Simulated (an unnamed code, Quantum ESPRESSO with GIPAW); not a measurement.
## Cs2Se: NMR parameters from first principles

The task is to compute the NMR parameters of Cs2Se site by site.

Method: DFT, PBEsol, plane-wave PAW (pslibrary 1.0.0 recipes), scalar-relativistic, GIPAW; a patched development version of the program, in Quantum ESPRESSO with GIPAW 8.0dev (patched build).

**1. The starting structure**

The structure is trigonal, space group R-3m (No. 166). The conventional cell has a = 5.978 Å, b = 5.978 Å, c = 14.614 Å, α = 90.00°, β = 90.00°, γ = 120.00°. Nearest to Cs lie 4 Se at 3.66 Å. Nearest to Se lie 8 Cs at 3.66 Å. Farther neighbours and most contacts between anions are not listed.

Coordinates:

```cif
data_structure
_symmetry_space_group_name_H-M 'P 1'
_symmetry_Int_Tables_number 1
_cell_length_a 5.9701
_cell_length_b 5.9701
_cell_length_c 5.9701
_cell_angle_alpha 60.086
_cell_angle_beta 60.086
_cell_angle_gamma 60.086
_cell_volume 150.76
loop_
_atom_site_label
_atom_site_type_symbol
_atom_site_fract_x
_atom_site_fract_y
_atom_site_fract_z
_atom_site_occupancy
Cs1 Cs 0.25055 0.25055 0.25055 1
Cs2 Cs 0.74945 0.74945 0.74945 1
Se3 Se 0.00000 0.00000 0.00000 1
```

The cell is a computed entry of the Materials Project; it need not be the form that is stable at ambient conditions.

A relaxation of the atoms beforehand (unnamed code) moved none by more than 0.003 Å.

**2. Ground state**

First the ground state. The response equations take the occupied wavefunctions as exact, so conv_thr is set much tighter than for an energy. No empty states are asked for: the response is solved without them. The mesh has a spacing of 0.22 Å⁻¹ at most. The PAW files were made with ld1.x from the pslibrary 1.0.0 recipes, with GIPAW reconstruction switched on (the recipe of Cs slightly mended, as the packaged one fails to give a sound file).

The input, scf.in:

```
&control
  calculation = 'scf'
  prefix = 'x'
  outdir = './tmp/'
  pseudo_dir = './'
/
&system
  ibrav = 0
  nat = 3
  ntyp = 2
  ecutwfc = 65
  ecutrho = 390
  nbnd = 17
/
&electrons
  conv_thr = 1.0d-10
  mixing_beta = 0.7
  electron_maxstep = 100
/
ATOMIC_SPECIES
  Cs 132.905 Cs.pbesol-spnd-kjpaw_psl.1.0.0-gipaw.UPF
  Se 78.971 Se.pbesol-dn-kjpaw_psl.1.0.0-gipaw.UPF
CELL_PARAMETERS angstrom
  2.98894639 1.72566900 4.87140170
  -2.98894639 1.72566900 4.87140170
  0.00000000 -3.45133800 4.87140170
ATOMIC_POSITIONS crystal
  Cs 0.25055012 0.25055012 0.25055012
  Cs 0.74944988 0.74944988 0.74944988
  Se 0.00000000 0.00000000 0.00000000
K_POINTS automatic
  6 6 6 0 0 0
```

Launch:

```bash
$ mpirun -np 4 pw.x -nk 4 -in scf.in > scf.out
```

The program printed:

```text
using ibrav=0 with symmetry is DISCOURAGED, use correct ibrav instead

     bravais-lattice index     =            0
     lattice parameter (alat)  =      11.2819  a.u.
     unit-cell volume          =    1017.3665 (a.u.)^3
     number of atoms/cell      =            3
     number of atomic types    =            2
     number of electrons       =        34.00
     number of Kohn-Sham states=           17
     kinetic-energy cutoff     =      65.0000  Ry
     charge density cutoff     =     390.0000  Ry
     scf convergence threshold =      1.0E-10
     mixing beta               =       0.7000
     number of iterations used =            8  plain     mixing
     Exchange-correlation= SLA-PW-PSX-PSC
                           (   1   4  10   8   0   0   0)
[...]
Cs                9.00   132.90500     Cs( 1.00)
     Se               16.00    78.97100     Se( 1.00)

     12 Sym. Ops., with inversion, found
[...]
number of k points=    32
[...]
Dense  grid:   132435 G-vectors     FFT dimensions: (  72,  72,  72)

     Smooth grid:    71891 G-vectors     FFT dimensions: (  60,  60,  60)

     Initial potential from superposition of free atoms

     starting charge      33.9219, renormalised to      34.0000
     Starting wfcs are   19 randomized atomic wfcs

     Self-consistent Calculation

     iteration #  1     ecut=    65.00 Ry     beta= 0.70
     Davidson diagonalization with overlap
     ethr =  1.00E-02,  avg # of iterations =  1.7

     Threshold (ethr) on eigenvalues was too large:
     Diagonalizing with lowered threshold

     Davidson diagonalization with overlap
     ethr =  8.82E-04,  avg # of iterations =  1.8

     total energy              =   -1217.56661353 Ry
     estimated scf accuracy    <       0.27704550 Ry

     iteration #  2     ecut=    65.00 Ry     beta= 0.70
     Davidson diagonalization with overlap
     ethr =  8.15E-04,  avg # of iterations =  4.6

     total energy              =   -1217.61980495 Ry
     estimated scf accuracy    <       0.26457564 Ry

     iteration #  3     ecut=    65.00 Ry     beta= 0.70
[...]
total energy              =   -1217.68123067 Ry
     estimated scf accuracy    <       0.00243067 Ry

[...]
total energy              =   -1217.68195825 Ry
[...]
iteration # 10     ecut=    65.00 Ry     beta= 0.70
     Davidson diagonalization with overlap
     ethr =  2.61E-12,  avg # of iterations =  5.4

     total energy              =   -1217.68195825 Ry
     estimated scf accuracy    <          2.4E-10 Ry

     iteration # 11     ecut=    65.00 Ry     beta= 0.70
     Davidson diagonalization with overlap
     ethr =  7.07E-13,  avg # of iterations =  4.5

     End of self-consistent calculation
     [one-electron energies left out]

!    total energy              =   -1217.68195825 Ry
     total all-electron energy =    -35992.474820 Ry
     estimated scf accuracy    <          5.9E-11 Ry

     The total energy is the sum of the following terms:
     one-electron contribution =    -288.62076600 Ry
     hartree contribution      =     152.59552854 Ry
     xc contribution           =     -70.31338848 Ry
     ewald contribution        =    -160.02914946 Ry
     one-center paw contrib.   =    -851.31418285 Ry

     convergence has been achieved in  11 iterations
[...]
JOB DONE.
```

Hardware: 4 MPI ranks of AMD EPYC 9R45, shared host.

It converged in 11 cycles to an estimated accuracy of 6e-11 Ry, on 32 irreducible k-points.

**3. GIPAW: job nmr**

A uniform field breaks periodicity, so gipaw.x applies it as a wave of small q and takes the limit. It solves for the first-order states, builds the induced current and gets the field at each nucleus by Biot–Savart; the PAW spheres add what the smooth waves miss near the nuclei. pawproj makes the reconstruction use the PAW data sets' own projectors.

The input, nmr.in:

```
&inputgipaw
  job = 'nmr'
  prefix = 'x'
  tmp_dir = './tmp/'
  restart_mode = 'from_scratch'
  verbosity = 'low'
  q_gipaw = 0.01
  spline_ps = .true.
  conv_threshold = 1.0d-14
  use_nmr_macroscopic_shape = .false.
  pawproj(1) = .true.
  pawproj(2) = .true.
/
```

Launch:

```bash
$ mpirun -np 4 gipaw.x -in nmr.in > nmr.out
```

The program printed:

```text
[banner, memory and clock lines left out]
[a note of our patched build left out]

     Parallelizing q-star over 1 images

     IMPORTANT: XC functional enforced from input :
     Exchange-correlation= PBESOL
                           (   1   4  10   8   0   0   0)
     Any further DFT definition will be discarded
     Please, verify this is what you really want

[...]
projs nearly linearly dependent: l=0  n1,n2= 1, 2  s=  0.99599683
[...]
WARNING: some symmetry operations do not permute x, y and z, so the susceptibility and the shape term are
     wrong: all shieldings move alike (in wurtzite BN nosym gave 13 and 6 ppm more at 3 and 6 points an axis).
     Run pw.x with nosym, and raise the mesh until the susceptibility stays

     alpha_pv=     90.2252 eV

     spline_ps is .false., expect some extrapolation errors

     q-space interpolation up to    78.00 Rydberg

     GIPAW job: nmr
     NMR macroscopic correction: no
[...]
Computing the magnetic susceptibility     isolve=0    ethr=  0.1000E-13
     Starting from scratch
     k-point #    1 of    32      pool #  1
[...]
End of magnetic susceptibility calculation

     f-sum rule (1st term):
           -30.4617          0.0000          0.0000
             0.0000        -30.4617         -0.0000
             0.0000         -0.0000        -30.4618

     f-sum rule (2nd term):
             0.2571          0.0000          0.0000
             0.0000          0.2571          0.0000
             0.0000          0.0000          0.2572

     f-sum rule (should be   -30.2045):
           -30.2047          0.0000          0.0000
             0.0000        -30.2047         -0.0000
             0.0000         -0.0000        -30.2047

[... susceptibilities left out ...]
     Contributions to the NMR chemical shifts: -------------------------------

     Macroscopic shape contribution in ppm:                    0.00
             0.0000          0.0000          0.0000
             0.0000          0.0000          0.0000
             0.0000          0.0000          0.0000

     Core contribution in ppm:

     Atom  1  Cs  pos: (  0.000000  0.000000  0.613320)  core sigma:        5983.18
     Atom  2  Cs  pos: (  0.000000  0.000000  1.834573)  core sigma:        5983.18
     Atom  3  Se  pos: (  0.000000  0.000000  0.000000)  core sigma:        2629.72

     Bare contribution in ppm:

     Atom  1  Cs  pos: (  0.000000  0.000000  0.613320)  bare sigma:          82.44
[...]
Atom  2  Cs  pos: (  0.000000  0.000000  1.834573)  bare sigma:          82.44
[...]
Atom  3  Se  pos: (  0.000000  0.000000  0.000000)  bare sigma:          65.87
[...]
Diamagnetic contribution in ppm:

     Atom  1  Cs  pos: (  0.000000  0.000000  0.613320)  dia sigma:         -22.59
[...]
Atom  2  Cs  pos: (  0.000000  0.000000  1.834573)  dia sigma:         -22.59
[...]
Atom  3  Se  pos: (  0.000000  0.000000  0.000000)  dia sigma:         317.69
[...]
Paramagnetic contribution in ppm:

     Atom  1  Cs  pos: (  0.000000  0.000000  0.613320)  para sigma:       -3811.24
[...]
Atom  2  Cs  pos: (  0.000000  0.000000  1.834573)  para sigma:       -3811.24
[...]
Atom  3  Se  pos: (  0.000000  0.000000  0.000000)  para sigma:        -672.05
[...]
Paramagnetic US occ-occ contribution in ppm:

     Atom  1  Cs  pos: (  0.000000  0.000000  0.613320)  para_oo sigma:          -1.55
[...]
Atom  2  Cs  pos: (  0.000000  0.000000  1.834573)  para_oo sigma:          -1.55
[...]
Atom  3  Se  pos: (  0.000000  0.000000  0.000000)  para_oo sigma:           5.10
[...]
Paramagnetic US L_R Q_R contribution in ppm:

     Atom  1  Cs  pos: (  0.000000  0.000000  0.613320)  para_lq sigma:        2643.60
[...]
Atom  2  Cs  pos: (  0.000000  0.000000  1.834573)  para_lq sigma:        2643.60
[...]
Atom  3  Se  pos: (  0.000000  0.000000  0.000000)  para_lq sigma:        -857.34
[...]
Total NMR chemical shifts in ppm: ---------------------------------------
     (adopting the Simpson convention for anisotropy and asymmetry)-----------

     Atom  1  Cs  pos: (  0.000000  0.000000  0.613320)  Total sigma:        4873.83
          4875.0700         -0.0000         -0.0000
            -0.0000       4875.0700         -0.0000
            -0.0000         -0.0000       4871.3558

     Cs      1    anisotropy:     -3.71    eta:    0.0000
[...]
Atom  2  Cs  pos: (  0.000000  0.000000  1.834573)  Total sigma:        4873.83
[... its tensor is left out ...]
     Atom  3  Se  pos: (  0.000000  0.000000  0.000000)  Total sigma:        1488.99
          1487.6844          0.0000         -0.0000
            -0.0000       1487.6844         -0.0000
             0.0000         -0.0000       1491.5983

     Se      3    anisotropy:      3.91    eta:    0.0000
[...]
```

The f-sum rule is met to 2.0e-4 of 30.2 (6.6e-4 %). Converged shieldings require that this miss be small, but a small miss does not prove them. gipaw.x warns that with these symmetry operations the susceptibility and the shape term are unreliable; the other terms are not touched.

From the symmetric part of each tensor, with principal values σ11 ≤ σ22 ≤ σ33: σ_iso is their mean, the span is σ33 − σ11 and the skew 3(σ_iso − σ22)/span. (gipaw.x prints an anisotropy in another convention.)

```tsv
site	atom no.	atoms in cell	σ_iso (ppm)	span (ppm)	skew
Cs	1	2	4874	4	-1.00
Se	3	1	1489.0	3.9	1.00
```

The macroscopic shape term is switched off. For a spherical sample the valence susceptibility of this run would add about 6 ppm to every site, a rough estimate, since the susceptibility converges slowly and lacks part of the PAW terms, above all in hexagonal and trigonal cells. Differences within the crystal don't depend on it, but shieldings of different compounds can't be compared to better than a few ppm without it.

An axis of order three or more runs through Cs and Se, so two principal values coincide and the skew is ±1. In this run the largest span is that of Se (site symmetry -3m), with principal values 1487.7, 1487.7 and 1491.6 ppm.

How the isotropic values are made up (ppm). The core part is that of the free atom's core; bare is the current of the smooth valence states; the last two are what the PAW spheres add to the diamagnetic and the paramagnetic current:

```tsv
site	core	bare	reconstruction, dia	reconstruction, para
Cs	5983.2	82.4	-22.6	-1169.2
Se	2629.7	65.9	317.7	-1524.3
```

**4. Quadrupolar couplings**

133Cs has a quadrupole moment, which couples to the field gradient and broadens the lines. The gradient is a property of the ground-state density and needs no response; it is taken from a second code that counts the whole PAW charge. C_Q = eQV_zz/h, with Q = -0.00343 barn for 133Cs.

This step: DFT, PBEsol, plane-wave PAW, default files (PAW set soft_2), scalar-relativistic, field gradients (unnamed code), on the same atoms.

The input, input.yaml:

```yaml
crystal:
  lattice:
    - [2.9889463891, 1.7256690024, 4.8714016967]
    - [-2.9889463891, 1.7256690024, 4.8714016967]
    - [0.0, -3.4513380047, 4.8714016967]
  atoms:
    - { symbol: Cs, position: [0.25055012, 0.25055012, 0.25055012] }
    - { symbol: Cs, position: [0.74944988, 0.74944988, 0.74944988] }
    - { symbol: Se, position: [0.0, 0.0, 0.0] }
kpoints:
  mp_grid: { grid: [6, 6, 6] }
scf:
  occupations: { method: fixed }
hamiltonian:
  xc: pbesol
output:
  forces: false
  stress: false
  efg: { quadrupole_moments_barn: { Cs: -0.00343 } }
```

Launch:

```bash
$ dft run input.yaml --threads 4 --pin off --max-ram 8192MiB --backend cpu --events-out ev --progress --plain --runs-dir out
```

The program printed:

```text
[... set-up, SCF cycles and energies left out ...]
--- PAW observables at the nuclei: V_zz in 10²¹ V/m², potentials from the cell's mean, atoms counted from 1 ---
  atom   1  Cs V_zz =    +0.110717   η = 0.0000   by run symmetry: allowed   C_q = -0.0092 MHz
  atom   2  Cs V_zz =    +0.110717   η = 0.0000   by run symmetry: allowed   C_q = -0.0092 MHz
  atom   3  Se V_zz =    +0.061585   η = 0.0000   by run symmetry: allowed
[the lines on potentials at the nuclei are left out]
```

It took 0.74 s on 4 threads; peak memory 0.55 GiB; 1.9 s of CPU time.

gipaw.x (job efg) gives them too; on PAW files it lacks the augmentation charge of neighbouring atoms. V_zz in 10²¹ V/m²:

```tsv
site	unnamed code	gipaw.x	η_Q, first	η_Q, second
Cs	0.111	0.102	0.00	0.00
Se	0.062	0.061	0.00	0.00
```

Gradients over 0.05 agree within 8 %.

**5. Sites, surroundings and shifts**

Covalently bonded atoms count as neighbours within 1.18 times the sum of their radii. Otherwise a cation's neighbours lie within 1.2 times its shortest bond (1.3 for large cations, each anion's radius taken off where they differ), and an anion's are the cations that count it.

```tsv
site	atom no.	atoms in cell	surroundings	bonds (Å)	σ_iso (ppm)	C_Q (MHz)	η_Q
Cs	1	2	CsSe4	3.66 to 3.66	4874	-0.01	0.00
Se	3	1	bound to Cs8	3.66 to 3.66	1489.0	-	-
```

**6. Results**

| Property | Result |
| --- | --- |
| 77Se shielding without shape term | 1489.0 ppm |
| 133Cs shielding without shape term | 4874 ppm |
| 133Cs size of C_Q | 0.01 MHz |

What this shows: 77Se has one site (bound to Cs8), with isotropic shielding 1489.0 ppm (shape term left out). A shift needs a reference, δ = σ_ref − σ, fixed on measured compounds; for 77Se of this kind at this level too few were at hand, or they scattered too widely about a line, so none is given. No sound run at another cutoff or mesh is at hand, so convergence rests on the f-sum rule and on experience with these files. Spin-orbit coupling is missing, which matters for Cs. The scalar-relativistic files are used with non-relativistic response operators, which weighs most on the heavy atoms' own shieldings. This build of gipaw.x prints that it is not audited and that its numbers are no references by themselves. It also reports spline_ps as false although the input sets it; why was not traced.

[Banner, clock, file and message-heading lines were taken out of the pw.x and gipaw.x logs.]

[Logs are printed without paths, hosts, clocks, repeated set-up lines and the standing remarks that a program may print on its own settings, such as how far it seeks lower states.]

[Hosts, paths, dates, database ids (printed as entryN), source tags and the programs' standing remarks are cut or masked in the printed files.]

[Where no reference line passes its bar on scatter, no shift is given, so a measured shift of this compound may stand uncompared.]
